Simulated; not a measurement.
**Sb2S3 (Stibnite): G0W0 under other settings**

A base run on Sb2S3 (Stibnite), then changed inputs.

Main program and level: unnamed code; G0W0 on PBE, plane waves, PAW.

**1. The starting structure**

The structure is orthorhombic, space group Pnma (No. 62). The conventional cell has a = 11.311 Å, b = 3.839 Å, c = 11.223 Å, α = 90.00°, β = 90.00°, γ = 90.00°. Nearest to Sb lie 6 S at 2.52 to 3.16 Å. Nearest to Sb lie 5 S at 2.46 to 2.85 Å. Nearest to S lie 3 Sb at 2.52 to 2.68 Å. Nearest to S lie 5 Sb at 2.46 to 3.11 Å. S has 3 Sb at 2.54 to 3.16 Å nearest. Farther neighbours and most contacts between anions are not listed.

The cell and positions come from the Crystallography Open Database and are kept as given unless a step says otherwise. Spin-orbit coupling is left out unless a step names it. The default PAW set here is soft_2. Its files were made with PBE.

**2. The base run: 2×4×2 mesh, 1454 empty bands, screening to 120 eV**

G0W0 replaces the xc potential by the self-energy, built once from these orbitals. Only a window of levels is corrected, while the sums run over the empty bands that the input names.

Input file input.yaml:

```yaml
crystal:
  lattice:
    - [11.311, 0.0, 0.0]
    - [0.0, 3.8389, 0.0]
    - [0.0, 0.0, 11.223]
  atoms:
    - { symbol: Sb, position: [0.47061, 0.25, 0.32595] }
    - { symbol: Sb, position: [0.02939, 0.75, 0.82595] }
    - { symbol: Sb, position: [0.97061, 0.25, 0.17405] }
    - { symbol: Sb, position: [0.52939, 0.75, 0.67405] }
    - { symbol: Sb, position: [0.35059, 0.75, 0.03602] }
    - { symbol: Sb, position: [0.14941, 0.25, 0.53602] }
    - { symbol: Sb, position: [0.85059, 0.75, 0.46398] }
    - { symbol: Sb, position: [0.64941, 0.25, 0.96398] }
    - { symbol: S, position: [0.29214, 0.25, 0.19181] }
    - { symbol: S, position: [0.20786, 0.75, 0.69181] }
    - { symbol: S, position: [0.79214, 0.25, 0.30819] }
    - { symbol: S, position: [0.70786, 0.75, 0.80819] }
    - { symbol: S, position: [0.5498, 0.75, 0.123] }
    - { symbol: S, position: [0.9502, 0.25, 0.623] }
    - { symbol: S, position: [0.0498, 0.75, 0.377] }
    - { symbol: S, position: [0.4502, 0.25, 0.877] }
    - { symbol: S, position: [0.3751, 0.75, 0.4389] }
    - { symbol: S, position: [0.1249, 0.25, 0.9389] }
    - { symbol: S, position: [0.8751, 0.75, 0.0611] }
    - { symbol: S, position: [0.6249, 0.25, 0.5611] }
kpoints:
  mp_grid: { grid: [2, 4, 2] }
hamiltonian:
  xc: pbe
scf:
  occupations: { method: fixed }
gw:
  n_empty_bands: 1454
  ecut_chi: 120.0
  qp_bands: [v2, c2]
  qp_kpoints: band_edges
  screening: { model: contour_deformation }
```

Run with:

```sh
$ dft run input.yaml --threads 32 --pin off --max-ram 129024MiB --backend cuda --events-out ev --progress --plain --runs-dir out --devices 1 --max-vram 157GiB  # rebuilt from the run's record
```

Numbers of over 12 decimals in the logs are rounded to 6 here.

The program printed:

```text
GPUs: using 1 of 1 available (devices: 1).
Engine: dft, aarch64-unknown-linux-gnu
Pseudopotentials: kind: paw
Pseudopotential: Sb, paw, valence charge 15, recommended cutoff 420 eV (normal), Sb.paw
Pseudopotential: S, paw, valence charge 6, recommended cutoff 420 eV (normal), S.paw
Functional definition: PBE
  parameter kappa = 0.804
  parameter beta = 0.066725
  exchange = pbe_x(kappa = kappa, mu = beta*pi^2/3)
  correlation = pbe_c(beta = beta)
device memory: the entry about to start is reckoned to put 14.4 GiB on a device that reports 182.5 GiB free (of which the cap on the GPU budget leaves the run 157.0 GiB)
GPU FFT provider: cuFFT
GPU libraries: cuBLAS 13.8.1, cuFFT 12.4.0, cuSOLVER 12.3.2
GPU matrix products: emulated (plane waves: as basis.precision tells), large ones in fixed point in workspaces of 1.00 GiB
Crystal: 20 atoms, lattice volume = 487.323 Å³
Basis set: ecut = 420 eV, 9525 PW (Γ)
Bands: 116, of which v1, the nominal top of the filled ones, is band 96 counted from 1 (95 counted from 0)
Symmetry: 8 space group operations
Space group: Pnma (ITA 62), of the structure as read, at distance tolerance 7.9e-5 Å
k-points: 12 of 16
Non-local potential: Sb, projectors of the file, l = 0: 2, l = 1: 2, l = 2: 2, l = 3: 2
Non-local potential: S, projectors of the file, l = 0: 2, l = 1: 2, l = 2: 2
PAW form: soft (Blöchl's): semilocal exchange-correlation on the pseudo side does not see the compensation charge
PAW one-centre angular grid: Sb, 590 points (default); XC on 64 Gauss nodes
PAW one-centre angular grid: S, 110 points (default); XC on 64 Gauss nodes
Initial density: superposition of atomic densities (neutral atoms: chi_scale 0, normalization atom), corrected by the library's trained network
Initial wavefunctions: pseudopotential atomic-orbital guess
GPU buffer pool allocated for 172800 grid points (all kernels)
GPU transforms: local potential and band sums: pruned to the plane-wave sphere, on 75×25×75
Functional: x = pbe(κ = 0.804, μ = 0.219515), c = pbe(β = 0.066725)
SCF iter   1: F=—  HF=-62705.722571 eV  |F-HF|=—  |Δ(HF+E_count)|=         —  Δρ=1.50e-3  dr2=1.30e-2  ethr=1.77e-3  ⟨swp⟩=5.0  Hψ=4650  notcnv=0  defer=200
preconditioner: auto → Resta (q_TF=auto, 2.336 Å⁻¹)  ε∞=5.3  [insulator: Δε(μ)=1.312 eV  Ē_g=8.602 eV  n_scr=110 (ndim 8)  ℏωp=17.8 eV  f_vac=0.022  ε∞_Penn≈5.3]
SCF iter   2: F=—  HF=-62705.718506 eV  |F-HF|=—  |Δ(HF+E_count)|=   4.06e-3  Δρ=7.87e-4  dr2=2.61e-3  ethr=6.76e-6  ⟨swp⟩=2.8  Hψ=2804  notcnv=0  defer=213
SCF iter   3: F=—  HF=-62705.720293 eV  |F-HF|=—  |Δ(HF+E_count)|=   1.79e-3  Δρ=2.61e-4  dr2=2.92e-4  ethr=1.36e-6  ⟨swp⟩=3.0  Hψ=2406  notcnv=0  defer=212
[...]
device memory: the entry about to start is reckoned to put 17.0 GiB (of the 18.0 GiB reckoned in all, the device holds 1.0 GiB already) on a device that reports 181.5 GiB free (of which the cap on the GPU budget leaves the run 156.0 GiB)
NSCF: frozen V_eff on 12 k-points
[...]
device memory: the entry about to start is reckoned to put 57.9 GiB on a device that reports 182.5 GiB free (of which the cap on the GPU budget leaves the run 157.0 GiB)
NSCF: frozen V_eff on 12 k-points
G₀W₀ screening: q 1/12
[... further progress lines ...]
SCF converged after 7 iterations
Free energy (F): -62705.720585 eV
Harris-Foulkes:  -62705.720585 eV  (|F-HF|=2.90e-8)
Internal energy: -62705.720585 eV  (E = F + TS)
E sigma→0 (E₀):  -62705.720585 eV
Fermi energy:    7.230893 eV
--- Per-component energies (eV) ---
  E_band       = -1543.620414
  E_kinetic    = 2928.903296
  E_local      = -15922.608969  (includes V_loc(G=0)·N_el)
  E_nonlocal   = 3237.517684
  E_hartree    = 7012.957515
  E_xc         = -2272.326332
  E_vxc        = -1817.408152  (∫ρ·V_xc dr)
  E_paw        = -43796.227690  (= ΣΔE_a)
  E_vpaw       = -3995.950969  (= ΣTr[D̂ρ^β])
  E_aug_tail   = 0.000008  (compensation charges beyond the density's cutoff)
  E_ewald      = -13893.936097
  E_smearing   = -0.000000  (= −TS)
  E_closure    = 0.000000  (closes the sum)
  Σ components = -62705.720585   (vs F -62705.720585, Δ=0.00e0)
--- Band table (eV; the first three rows and the last of 12) ---
[... rows of the band table ...]
--- G₀W₀: contour deformation, 7 samples at zero and on the imaginary axis and 1 off it, 16 q-points, 1454 empty bands' worth ---
  eigenvalues of the whole cell's RPA ε∞ on this k-mesh (on a slab, of 1 + 4πα/V) = 8.7064, 13.0425, 13.3288; static W/v taken at q = 0 is 0.082486
  bands read: the sum over 1550 bands ends inside a degenerate multiplet in 2 slots, whose members it reads at an even weight; the widest, k=10: bands 1549 to 1552 (counted from 1) at 2/4 each
  gw.qp_kpoints: band_edges: 12 of 12 stored k-points solved, in 1 pass; an edge of the gap read off the rows below is read off those points alone
    ik  band        ε_KS         Σx   Σc(E_QP)       V_xc       Z   E_QP_lin       E_QP  E_QP is
     0    95      7.0325   -16.3594     1.0450   -14.9782  0.7426     6.6944     6.6963  root
     0    96      7.2309   -16.7316     0.7693   -15.6880  0.7464     6.9555     6.9566  root
     0    97      8.6399    -9.1339    -3.4132   -12.5720  0.7736     8.6648     8.6648  root
     0    98      8.7838    -9.9640    -3.6888   -13.7968  0.7681     8.9281     8.9278  root
     1    95      7.1393   -17.1462     1.2560   -15.5489  0.7395     6.7960     6.7980  root
     1    96      7.1393   -17.1462     1.2560   -15.5489  0.7395     6.7960     6.7980  root
     1    97      8.5410    -9.5556    -3.4918   -13.1294  0.7693     8.6231     8.6230  root
     1    98      8.5410    -9.5556    -3.4918   -13.1294  0.7693     8.6231     8.6230  root
[...]
11    95      6.4278   -16.9929     1.7445   -14.8463  0.7308     6.0219     6.0256  root
    11    96      6.4278   -16.9929     1.7445   -14.8463  0.7308     6.0219     6.0256  root
    11    97      9.3136    -9.2608    -3.6622   -13.0219  0.7653     9.4126     9.4124  root
    11    98      9.3136    -9.2608    -3.6622   -13.0219  0.7653     9.4126     9.4124  root
```

Wall time 70 s (1 × NVIDIA GB200 with 32 threads of Arm Neoverse V2, shared host); peak memory 8.4 GiB.

Numbers from this step:

* bands summed: 1550
* RPA ε∞ on this mesh (eigenvalues): 8.706, 13.04, 13.33
* plane waves in the screening matrix: 1471
* q-points in the mesh: 16
* G0W0 gap on the mesh: 1.666 eV
* k of the valence top: 0, 0, 0
* k of the conduction bottom: 0, 0, -0.5
* starting gap on the mesh: 1.310 eV
* Z at the valence top: 0.7464
* Z at the conduction bottom: 0.7693
* least direct G0W0 gap on the computed points: 1.708 eV

The gap on the mesh goes from 1.31 eV to 1.67 eV, a correction of +0.36 eV. Between the two edge states, bare exchange in place of the xc potential would open the gap by 4.62 eV, and correlation takes back 4.26 eV.

**3. Variant: wider window of levels**

input.yaml: that of step 2 with these lines changed.

```diff
@@ -33,6 +33,6 @@
 gw:
-  n_empty_bands: 1454
-  ecut_chi: 120.0
-  qp_bands: [v2, c2]
-  qp_kpoints: band_edges
+  n_empty_bands: 1106
+  ecut_chi: 100
+  qp_bands: [v8, c6]
+  qp_kpoints: [[0, 0, 0]]
   screening: { model: contour_deformation }
```

The program printed:

```text
GPUs: using 1 of 1 available (devices: 1).
[...]
GPU FFT provider: cuFFT
GPU libraries: cuBLAS 13.8.1, cuFFT 12.4.0, cuSOLVER 12.3.2
[...]
Crystal: 20 atoms, lattice volume = 487.323 Å³
Basis set: ecut = 420 eV, 9525 PW (Γ)
Bands: 116, of which v1, the nominal top of the filled ones, is band 96 counted from 1 (95 counted from 0)
[... 1 set-up line as in the run before ...]
[...]
k-points: 12 of 16
[...]
GPU buffer pool allocated for 172800 grid points (all kernels)
[...]
SCF iter   1: F=—  HF=-62705.722571 eV  |F-HF|=—  |Δ(HF+E_count)|=         —  Δρ=1.50e-3  dr2=1.30e-2  ethr=1.77e-3  ⟨swp⟩=5.0  Hψ=4650  notcnv=0  defer=200
[...]
SCF iter   7: F=-62705.720585 eV  HF=-62705.720585 eV  |F-HF|=2.90e-8  |Δ(HF+E_count)|=   6.85e-7  Δρ=3.11e-6  dr2=5.23e-8  ethr=5.21e-11  ⟨swp⟩=9.5  Hψ=6480  notcnv=0
SCF 1 converged in 7 iterations: F = -62705.720585 eV  dr2 = 5.23e-8
[...]
NSCF: frozen V_eff on 12 k-points
[...]
G₀W₀ screening: q 1/12
[... further progress lines ...]
SCF converged after 7 iterations
Free energy (F): -62705.720585 eV
[...]
Internal energy: -62705.720585 eV  (E = F + TS)
E sigma→0 (E₀):  -62705.720585 eV
Fermi energy:    7.230893 eV
[...]
--- Band table (eV; the first three rows and the last of 12) ---
[... rows of the band table ...]
[...]
0    89      6.2358   -17.9222     2.4486   -15.1436  0.7203     5.9031     5.9058  root
     0    90      6.2724   -17.2942     2.3751   -14.5703  0.7150     5.9191     5.9235  root
     0    91      6.8146   -17.0072     1.4525   -15.2560  0.7394     6.5143     6.5159  root
     0    92      6.8508   -16.9347     1.4336   -15.2488  0.7362     6.5973     6.5985  root
     0    93      7.0073   -16.8443     1.3122   -15.2551  0.7417     6.7290     6.7303  root
     0    94      7.0150   -17.2164     1.6227   -15.3007  0.7362     6.7205     6.7221  root
     0    95      7.0325   -16.3594     1.1251   -14.9782  0.7434     6.7753     6.7764  root
     0    96      7.2309   -16.7316     0.8557   -15.6880  0.7473     7.0425     7.0430  root
     0    97      8.6399    -9.1339    -3.3514   -12.5720  0.7741     8.7267     8.7265  root
     0    98      8.7838    -9.9640    -3.6190   -13.7968  0.7687     8.9982     8.9975  root
     0    99      8.8051    -9.7670    -3.3076   -13.2050  0.7656     8.9358     8.9355  root
     0   100      9.0274    -9.8915    -3.6569   -13.7675  0.7649     9.2474     9.2466  root
     0   101      9.3928    -9.6173    -3.6758   -13.4709  0.7578     9.5715     9.5707  root
     0   102      9.4107    -9.9728    -3.5598   -13.7239  0.7610     9.6027     9.6020  root
```

Elapsed: 32 s, on 1 × NVIDIA GB200 with 32 threads; peak memory 5.6 GiB; 2 min of CPU time.

Against the base:

```csv
setting,base,variant
empty bands,1454,1106
screening cutoff (eV),120.0,100
levels asked,v2 to c2,v8 to c6
points asked,band edges,"[[0, 0, 0]]"
```

**4. Summary of results**

| Item | Value |
| --- | --- |
| base | 1.67 eV, 70 s |
| wider window of levels | direct gap at the listed points 1.68 eV, 32 s |

What this shows: Wider window of levels: only the listed points were computed; the least direct gap there is 1.68 eV, with empty bands, screening cutoff, levels asked and points asked changed against the base. All runs here use a coarse mesh and modest cutoffs; they test settings and are not final values. The 2×4×2 mesh is coarse for this cell (its supercell is 15 Å along the shortest edge). The RPA ε∞ on it, from the PBE start, is 8.71, 13.04 and 13.33; such meshes misread the long-range screening, most where the gap is narrow. The many-body steps are scalar-relativistic: spin-orbit coupling is not in them.

[Paths, hosts, dates, memory and timing lines, banners, echoed tables and standing remarks are left out of the program output.]

[Logs are printed without paths, hosts, clocks, repeated set-up lines and the standing remarks that a program may print on its own settings, such as how far it seeks lower states.]

[Runs of the session that timed out or met a known fault of the program may be left out.]

[Cells called generated may have been cut or substituted from an entry of the Crystallography Open Database or the Materials Project.]

[Hosts, paths, dates, database ids (printed as entryN), source tags and the programs' standing remarks are cut or masked in the printed files.]
